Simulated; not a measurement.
**Simulated XPS, UPS and emission spectra of RbScS2**

What would valence photoemission of RbScS2 look like, and what sets its shape?

Calculated with an electronic-structure code; DFT, r2SCAN, plane-wave PAW, default files, scalar-relativistic, in the first sound run; inputs show where later runs differ.

## 1. The structure

The structure is trigonal, space group R-3m (No. 166). Conventional cell: a = 3.830 Å, b = 3.830 Å, c = 22.656 Å, α = 90.00°, β = 90.00°, γ = 120.00°. Rb has 6 S at 3.25 Å nearest. Sc has 6 S at 2.61 Å nearest. Nearest to S lie 3 Sc at 2.61 Å and 3 Rb at 3.25 Å. Farther neighbours and most contacts between anions are not listed.

## 2. Self-consistent run, DOS and bands

First the ground state, then the DOS by atom and shell, which the cross sections turn into spectra. The DOS is taken on a denser mesh than the density.

Input file input.yaml:

```yaml
crystal:
  lattice:
    - [1.91495, 1.105596898, 7.552]
    - [-1.91495, 1.105596898, 7.552]
    - [0.0, -2.211193796, 7.552]
  atoms:
    - { symbol: Rb, position: [0.0, 0.0, 0.0] }
    - { symbol: Sc, position: [0.5, 0.5, 0.5] }
    - { symbol: S, position: [0.77189, 0.77189, 0.77189] }
    - { symbol: S, position: [0.22811, 0.22811, 0.22811] }
kpoints:
  mp_grid: { grid: [8, 8, 8] }
  band_path:
    path:
      - [[0.0, 0.0, 0.0], [0.5, 0.5, 0.5], [0.819045, 0.180955, 0.5]]
      - [[0.5, -0.180955, 0.180955], [0.5, 0.0, 0.0], [0.0, 0.0, 0.0], [0.340477, -0.340477, 0.0]]
      - [[0.659523, 0.0, 0.340477], [0.5, 0.0, 0.5], [0.0, 0.0, 0.0]]
    npoints: 12
scf:
  occupations: { method: fermi_dirac, width: 0.02 }
  n_extra_bands: 12
hamiltonian:
  xc: r2scan
  pseudopotentials: { kind: paw }
output:
  forces: true
  stress: true
  dos:
    projected: true
    de: 0.05
    e_range: [-30, 12]
    nscf_kmesh: { grid: [14, 14, 14] }
  fatbands: true
```

Launch:

```console
> dft run input.yaml --threads 2 --pin off --max-ram 4096MiB --backend cpu --events-out ev --progress --plain --runs-dir out
```

Numbers of over 12 decimals in the logs are rounded to 6 here.

What it wrote:

```text
basis.fft_grid_basis auto: the FFT boxes are laid along the combinations [[1, 0, -1], [0, 1, -1], [0, 0, 1]] of the cell's own vectors, 3.830, 3.830 and 7.869 Å long. The dense box has 30×30×60 points. Along the cell's own vectors, as sized, it would have 60×60×60, 4.00 times as many. Of the 12 symmetry operations that the crystal satisfies within crystal.symmetry.tolerance (time reversal apart; of a slab, those that [...]
scf.n_extra_bands = 12 over 16 filled bands (N_el = 32.0): the run solves 28 bands
Engine: dft, aarch64-unknown-linux-gnu
Pseudopotentials: kind: paw
Pseudopotential: Rb, paw, valence charge 9, recommended cutoff 500 eV (meta_gga), Rb.paw
Pseudopotential: Sc, paw, valence charge 11, recommended cutoff 500 eV (meta_gga), Sc.paw
Pseudopotential: S, paw, valence charge 6, recommended cutoff 500 eV (meta_gga), S.paw
Functional definition: r2SCAN
  parameter k0 = 0.174
  parameter k1 = 0.065
  parameter a1 = 4.9479
  exchange = r2scan_x(k0 = k0, k1 = k1, a1 = a1)
  correlation = r2scan_c
Crystal: 4 atoms, lattice volume = 95.933 Å³
Basis set: ecut = 500 eV, 2391 PW (Γ), FFT grids on a1−a3, a2−a3, a3, exchange–correlation on 120×120×240 points (64 copies of the dense FFT grid, shifted against one another)
Bands: 28, of which v1, the nominal top of the filled ones, is band 16 counted from 1 (15 counted from 0)
Symmetry: 12 space group operations
Space group: R-3m (ITA 166), of the structure as read, at distance tolerance 4.6e-5 Å
k-points: 65 of 512
Non-local potential: Rb, projectors of the file, l = 0: 3, l = 1: 2, l = 2: 2
Non-local potential: Sc, projectors of the file, l = 0: 3, l = 1: 2, l = 2: 3, l = 3: 1
Non-local potential: S, projectors of the file, l = 0: 2, l = 1: 2, l = 2: 2
PAW form: soft (Blöchl's): semilocal exchange-correlation on the pseudo side does not see the compensation charge
PAW frozen core: Rb, regenerated for the run's functional (the file was generated under x = pbe(κ = 0.804, μ = 0.219515), c = pbe(β = 0.066725))
PAW frozen core: Sc, regenerated for the run's functional (the file was generated under x = pbe(κ = 0.804, μ = 0.219515), c = pbe(β = 0.066725))
PAW frozen core: S, regenerated for the run's functional (the file was generated under x = pbe(κ = 0.804, μ = 0.219515), c = pbe(β = 0.066725))
PAW one-centre angular grid: Rb, 302 points (default); XC on 160 Gauss nodes
PAW one-centre angular grid: Sc, 590 points (default); XC on 160 Gauss nodes
PAW one-centre angular grid: S, 302 points (default); XC on 160 Gauss nodes
Initial density: superposition of atomic densities (neutral atoms: chi_scale 0, normalization atom), corrected by the library's trained network
Initial wavefunctions: pseudopotential atomic-orbital guess
Functional: x = r2scan, c = r2scan; τ floored in thin density (d = 2e-4 eV/Å³)
SCF iter   1: F=—  HF=-7238.165266 eV  |F-HF|=—  |Δ(HF+E_count)|=         —  Δρ=7.63e-3  dr2=7.29e-2  dr2_τ=1.93e-2  ethr=1.77e-3  ⟨swp⟩=6.1  Hψ=9848  notcnv=0  defer=42
preconditioner: auto → Resta (q_TF=auto, 2.272 Å⁻¹)  ε∞=3.1  [insulator: Δε(μ)=2.232 eV  Ē_g=12.413 eV  σ=0.020 eV  W_gap=1.00  n_scr=22 (ndim 8)  ℏωp=17.8 eV  f_vac=0.015  D(μ)=0.00/eV (n_scr^D=0)  ε∞_Penn≈3.1]
SCF iter   2: F=—  HF=-7238.211178 eV  |F-HF|=—  |Δ(HF+E_count)|=   4.59e-2  Δρ=2.68e-3  dr2=3.54e-3  dr2_τ=1.02e-3  ethr=2.28e-4  ⟨swp⟩=3.8  Hψ=3903  notcnv=0  defer=345
SCF iter   3: F=—  HF=-7238.211485 eV  |F-HF|=—  |Δ(HF+E_count)|=   3.07e-4  Δρ=1.33e-3  dr2=8.66e-4  dr2_τ=7.08e-5  ethr=1.11e-5  ⟨swp⟩=2.9  Hψ=2288  notcnv=0  defer=345
SCF iter   4: F=—  HF=-7238.211666 eV  |F-HF|=—  |Δ(HF+E_count)|=   1.81e-4  Δρ=1.32e-4  dr2=1.42e-5  dr2_τ=2.31e-6  ethr=2.71e-6  ⟨swp⟩=3.0  Hψ=2738  notcnv=0  defer=345
SCF iter   5: F=—  HF=-7238.211674 eV  |F-HF|=—  |Δ(HF+E_count)|=   7.54e-6  Δρ=2.38e-5  dr2=6.73e-7  dr2_τ=8.47e-8  ethr=4.44e-8  ⟨swp⟩=2.8  Hψ=2318  notcnv=0  defer=345
SCF iter   6: F=-7238.211674 eV  HF=-7238.211674 eV  |F-HF|=1.30e-8  |Δ(HF+E_count)|=   3.28e-7  Δρ=5.06e-6  dr2=2.30e-8  dr2_τ=1.28e-9  ethr=3.13e-10  ⟨swp⟩=11.0  Hψ=10316  notcnv=0
SCF 1 converged in 6 iterations: F = -7238.211674 eV  dr2 = 2.30e-8
  greatest PAW one-centre occupation: 0.998 electrons in one spin orbital (limit 2), on the Sc atom at site 1 (counted from 0), in its partial waves of l = 0
NSCF: frozen V_eff on 87 k-points
NSCF: frozen V_eff on 288 k-points
SCF converged after 6 iterations
Free energy (F): -7238.211674 eV
Harris-Foulkes:  -7238.211674 eV  (|F-HF|=1.30e-8)
Internal energy: -7238.211674 eV  (E = F + TS)
E sigma→0 (E₀):  -7238.211674 eV
Fermi energy:    7.277488 eV
--- Per-component energies (eV) ---
  E_band       = -262.009553
  E_kinetic    = 671.090937
  E_local      = -1771.713154  (includes V_loc(G=0)·N_el)
  E_nonlocal   = 306.888348
  E_hartree    = 579.732675
  E_xc         = -412.591593
  E_vxc        = -486.869060  (∫ρ·V_xc dr)
  E_paw        = -4816.601479  (= ΣΔE_a)
  E_vpaw       = -167.139360  (= ΣTr[D̂ρ^β])
  E_aug_tail   = 0.000006  (compensation charges beyond the density's cutoff)
  E_vtau       = 26.268266  (kinetic-family band-sum trace: ∫τ·v_τ [+ j·A + Jᵃ·Aᵃ] dr)
  E_ewald      = -1794.412462
  E_core_change = -0.604953  (= ΣΔE_core)
  E_smearing   = -0.000000  (= −TS)
  E_closure    = -0.000000  (closes the sum)
  Σ components = -7238.211674   (vs F -7238.211674, Δ=0.00e0)
--- Forces (eV/Å), atoms counted from 1 ---
  atom   1  Rb    -0.00000000     0.00000000    -0.00000000
  atom   2  Sc     0.00000000     0.00000000     0.00000000
  atom   3  S      0.00000000     0.00000000    -0.00173815
  atom   4  S      0.00000000    -0.00000000     0.00173815
  max |Σ_I F_I| component: 4.34e-19 eV/Å
--- Stress (GPa, compression-positive) ---
        0.827612       0.000000       0.000000
        0.000000       0.827612       0.000000
       -0.000000       0.000000       0.782691
  P = ⅓ Tr σ = 0.8126 GPa (8.126 kbar)
--- Band table (eV; the first three rows and the last of 65) ---
  k-point 0: bands = [... 12 lower, 4.4456, 5.8808, 6.2237, 6.2237, 9.0929, 9.0929, 9.2262, 10.3707, ... 8 higher]
  k-point 1: bands = [... 12 lower, 4.4820, 5.5007, 5.9006, 5.9848, 9.0747, 9.3594, 9.4792, 10.6115, ... 8 higher]
  k-point 2: bands = [... 12 lower, 4.3954, 4.5675, 5.5379, 5.7147, 8.8971, 9.7827, 9.9473, 10.5309, ... 8 higher]
  k-point 64: bands = [... 12 lower, 4.4801, 5.0369, 6.1371, 6.1371, 9.1110, 9.1110, 9.6189, 10.4681, ... 8 higher]
```

Wall time 35 s (2 threads of Arm Neoverse V2, shared host); peak memory 0.82 GiB.

Reading the cycles: dr2 is the Hartree energy of the density residual (eV), the measure of convergence; HF is the Harris–Foulkes estimate of the energy, which meets the free energy F at convergence.

Numbers from this step:

```yaml
free_energy: -7238.2117 eV
fermi_energy: 7.277 eV
symmetry_operations: 12
pressure: 0.8126 GPa
gap_on_the_k_mesh: 2.102 eV
zero_of_energy: valence-band maximum
share_of_occupied_states_in_no_projected_shell: 0.0051 of the occupied states in the window
gap_on_the_path: 2.102 eV
least_direct_gap_on_the_path: 2.869 eV
valence_top_on_path: 0 eV
```

Electronic bands along the path, in eV, zero at the valence-band maximum; v1 is the highest filled band, c1 the lowest empty one:

```
     point     v4     v3     v2     v1    c1    c2    c3    c4
         Γ  -1.78  -0.34   0.00   0.00  2.87  2.87  3.00  4.15
   halfway  -1.76  -0.74  -0.04  -0.04  2.88  2.88  3.22  4.21
         T  -1.74  -1.19  -0.09  -0.09  2.89  2.89  3.40  4.24
   halfway  -1.71  -1.66  -0.97  -0.56  3.01  3.08  3.88  4.43
        H2  -2.63  -1.70  -1.46  -1.43  3.13  3.70  3.76  4.85
jump to H0  -2.63  -1.70  -1.46  -1.43  3.13  3.70  3.76  4.85
   halfway  -1.95  -1.76  -1.38  -1.36  2.92  3.78  3.78  4.67
         L  -1.53  -1.50  -1.46  -1.18  2.43  3.84  3.91  4.46
   halfway  -1.83  -1.66  -0.69  -0.51  2.67  3.56  3.72  4.31
         Γ  -1.78  -0.34   0.00   0.00  2.87  2.87  3.00  4.15
   halfway  -2.04  -1.73  -1.12  -0.63  3.09  3.30  3.90  4.36
        S0  -2.63  -1.71  -1.48  -1.41  3.13  3.72  3.75  4.80
jump to S2  -2.63  -1.71  -1.48  -1.41  3.13  3.72  3.75  4.80
   halfway  -2.02  -1.65  -1.45  -1.22  2.61  3.79  3.81  4.86
         F  -1.83  -1.61  -1.07  -1.03  2.10  3.83  3.91  4.94
   halfway  -1.80  -1.63  -0.73  -0.68  2.68  3.56  3.68  4.69
         Γ  -1.78  -0.34   0.00   0.00  2.87  2.87  3.00  4.15
```

Of the projections kept (Rb s, Rb p, Sc s, Sc d, S s, S p, not projected), the largest for each band there; the rest of the weight can lie on other orbitals:

```
point        v4        v3        v2        v1         c1         c2         c3                  c4
    Γ  S p 0.67  S p 0.96  S p 0.99  S p 0.99  Sc d 0.97  Sc d 0.97  Sc d 0.58           Rb s 0.38
    T  S p 0.66  S p 0.75  S p 0.98  S p 0.98  Sc d 0.97  Sc d 0.97  Sc d 0.77  not projected 0.64
   H2  S p 0.83  S p 0.96  S p 0.81  S p 0.82  Sc d 0.91  Sc d 0.84  Sc d 0.88           Sc d 0.65
   H0  S p 0.83  S p 0.96  S p 0.81  S p 0.82  Sc d 0.91  Sc d 0.84  Sc d 0.88           Sc d 0.65
    L  S p 0.70  S p 0.95  S p 0.75  S p 0.98  Sc d 0.84  Sc d 0.99  Sc d 0.91  not projected 0.88
    Γ  S p 0.67  S p 0.96  S p 0.99  S p 0.99  Sc d 0.97  Sc d 0.97  Sc d 0.58           Rb s 0.38
```

The DOS has structure finer than the step of the table below, so its rows give means over 1 eV, whole bins alone (the curve runs from -28.9 to 8.18 eV). Peaks (eV: height): total -28.6: 56.0, -27.1: 16.3, -1.7: 11.7, 3.9: 12.0; S 3p -2.8: 6.36, -1.7: 9.00, -1.1: 4.28, 4.8: 1.61; Rb 4p -11.9: 2.06, -10.6: 9.20; S 3s -11.9: 3.87, -11.6: 5.53, -10.8: 2.20, -10.4: 1.05; Sc 3d -1.7: 2.47, 2.9: 4.00, 3.9: 10.9, 4.8: 4.81.

* holds the states left over by the projection beside any projected weight of its own, shared among the starred shells. Table of DOS by E, zero at the valence-band maximum; means over each step; 7 of 11 lines; values in states/eV/cell:

```
E (eV)  total     S 3p   Rb 4p     S 3s    Sc 3d    Sc 4s    Rb 5s
   -28  0.157   6.0e-4       0   6.8e-6        0   1.1e-5   1.2e-6
   -27   2.00  0.00997  2.3e-4   5.0e-4  0.00133  0.00249   0.0474
   -26      0        0       0        0        0        0        0
   -25      0        0       0        0        0        0        0
   -24      0        0       0        0        0        0        0
   -23      0        0       0        0        0        0        0
   -22      0        0       0        0        0        0        0
   -21      0        0       0        0        0        0        0
   -20      0        0       0        0        0        0        0
   -19      0        0       0        0        0        0        0
   -18      0        0       0        0        0        0        0
   -17      0        0       0        0        0        0        0
   -16      0        0       0        0        0        0        0
   -15      0        0       0        0        0        0        0
   -14      0        0       0        0        0        0        0
   -13  0.114   4.1e-4  0.0130   0.0663   1.8e-4   0.0319  0.00188
   -12   3.75   0.0228   0.775     2.46    0.143    0.193    0.134
   -11   4.14   0.0452    3.43    0.587   0.0471   0.0142  0.00432
   -10   2.00   0.0298    1.66    0.275   0.0168  0.00993   8.7e-4
    -9      0        0       0        0        0        0        0
    -8      0        0       0        0        0        0        0
    -7      0        0       0        0        0        0        0
    -6      0        0       0        0        0        0        0
    -5      0        0       0        0        0        0        0
    -4  0.106   0.0770       0  0.00101   0.0128   0.0125  0.00209
    -3   3.53     2.80       0   0.0599    0.339    0.186   0.0661
    -2   4.16     3.25       0   0.0137    0.752   0.0306   0.0333
    -1   3.64     3.22       0   0.0214    0.260   0.0116   0.0267
     0  0.569    0.533       0  0.00124   0.0164  0.00102  0.00445
     1      0        0       0        0        0        0        0
     2  0.346   0.0234       0  0.00164    0.271  0.00609   0.0101
     3   2.59    0.180       0  0.00839     2.18   0.0274   0.0514
     4   3.74    0.269       0   0.0681     3.06   0.0343    0.149
     5   4.60    0.722       0    0.166     2.35  0.00883    0.276
     6   1.64   0.0773       0   0.0207    0.132  0.00464    0.269
     7   2.04   0.0763       0   0.0587   0.0544    0.162    0.257
```

Sums over each group's atoms; a table of it gives point samples, which can step over narrow peaks. Table of DOS of the group by E, zero at the valence-band maximum; 7 of 8 lines; values in states/eV:

```
E (eV)  S3: S 3p  Rb1: Rb 4p  S3: S 3s  Sc2: Sc 3d  Sc2: Sc 4s  Rb1: Rb 5s  Rb1: Rb 4s
   -28         0           0         0           0           0           0           0
   -27    0.0265     0.00111   0.00155     0.00369     0.00649       0.112        7.93
   -26         0           0         0           0           0           0           0
   -25         0           0         0           0           0           0           0
   -24         0           0         0           0           0           0           0
   -23         0           0         0           0           0           0           0
   -22         0           0         0           0           0           0           0
   -21         0           0         0           0           0           0           0
   -20         0           0         0           0           0           0           0
   -19         0           0         0           0           0           0           0
   -18         0           0         0           0           0           0           0
   -17         0           0         0           0           0           0           0
   -16         0           0         0           0           0           0           0
   -15         0           0         0           0           0           0           0
   -14         0           0         0           0           0           0           0
   -13         0           0         0           0           0           0           0
   -12    0.0265       0.582      2.43       0.114       0.245       0.138           0
   -11    0.0439           0     0.594      0.0484      0.0148      8.3e-4           0
   -10   0.00482       0.471     0.117     0.00346     0.00138      5.9e-4           0
    -9         0           0         0           0           0           0           0
    -8         0           0         0           0           0           0           0
    -7         0           0         0           0           0           0           0
    -6         0           0         0           0           0           0           0
    -5         0           0         0           0           0           0           0
    -4         0           0         0           0           0           0           0
    -3      3.20           0    0.0965       0.372       0.278      0.0838           0
    -2      2.41           0   0.00892       0.450      0.0386      0.0424           0
    -1      3.54           0    0.0209       0.246      0.0109      0.0238           0
     0     0.189           0    1.0e-4     0.00346      1.2e-4      1.6e-5           0
     1         0           0         0           0           0           0           0
     2   0.00324           0    2.3e-4      0.0433      9.3e-4     0.00249           0
     3     0.195           0   0.00670        2.95      0.0295      0.0421           0
     4     0.192           0    0.0228        3.55      0.0729      0.0433           0
     5     0.792           0     0.193        2.58     0.00873       0.278           0
     6    0.0261           0   0.00823      0.0502     0.00131      0.0972           0
     7    0.0368           0    0.0376      0.0261       0.106      0.0988           0
     8     0.115           0    0.0498      0.0584       0.300       0.193           0
```

Simulated valence spectra by photon energy, shown to 13 eV, since a deeper line would dwarf them at some energies; the 100 % can be that line's tail at the edge; this run's widths, added to any smearing of the DOS itself: Gaussian 0.1 eV, Lorentzian 0.2 eV. Table of intensity by binding energy, zero at the valence-band maximum; values in % of the maximum within 13 eV:

```
binding energy (eV)  21.2 eV  40.8 eV  1486.7 eV  2150 eV  5414.7 eV
               -1.0    0.890    0.335      0.149    0.112     0.0723
               -0.5     1.62    0.549      0.249    0.183      0.107
                0.0     5.99     1.53      0.853    0.598      0.295
                0.5     31.8     7.32       4.44     3.07       1.45
                1.0     50.3     15.0       6.84     4.74       2.26
                1.5     70.3     34.2       8.66     5.99       2.88
                2.0     48.4     23.6       5.99     4.16       2.04
                2.5     35.0     14.8       4.69     3.33       1.81
                3.0     44.3     17.1       6.91     5.19       3.49
                3.5     14.6     6.38       2.25     1.71       1.19
                4.0     2.31     1.04      0.417    0.328      0.242
                4.5     1.09    0.539      0.250    0.208      0.169
                5.0    0.671    0.382      0.207    0.181      0.159
                5.5    0.465    0.317      0.199    0.181      0.168
                6.0    0.345    0.294      0.211    0.197      0.191
                6.5    0.267    0.299      0.238    0.228      0.226
                7.0    0.213    0.330      0.286    0.278      0.280
                7.5    0.175    0.395      0.363    0.357      0.364
                8.0    0.146    0.512      0.492    0.487      0.499
                8.5    0.124    0.734      0.725    0.721      0.740
                9.0    0.106     1.21       1.21     1.21       1.24
                9.5        -     2.57       2.59     2.59       2.65
               10.0        -     12.8       13.0     13.0       13.3
               10.5        -     91.1       91.2     91.2       91.2
               11.0        -     35.9       36.4     36.5       37.5
               11.5        -     29.0       31.3     31.7       36.7
               12.0        -     35.0       39.4     39.8       45.6
               12.5        -     7.33       9.04     9.18       10.8
```

[end of part 1 of 4]

[Logs are printed without paths, hosts, clocks, repeated set-up lines and the standing remarks that a program may print on its own settings, such as how far it seeks lower states.]

[Hosts, paths, dates, database ids (printed as entryN), source tags and the programs' standing remarks are cut or masked in the printed files.]

[Maps of the electrostatic potential energy from the program leave out the sawtooth potential of an applied field or a dipole correction, so their vacuum need not be flat; work functions include it.]

[Peak lists hold at most the 14 tallest peaks of each spectrum; further lines can be left out.]
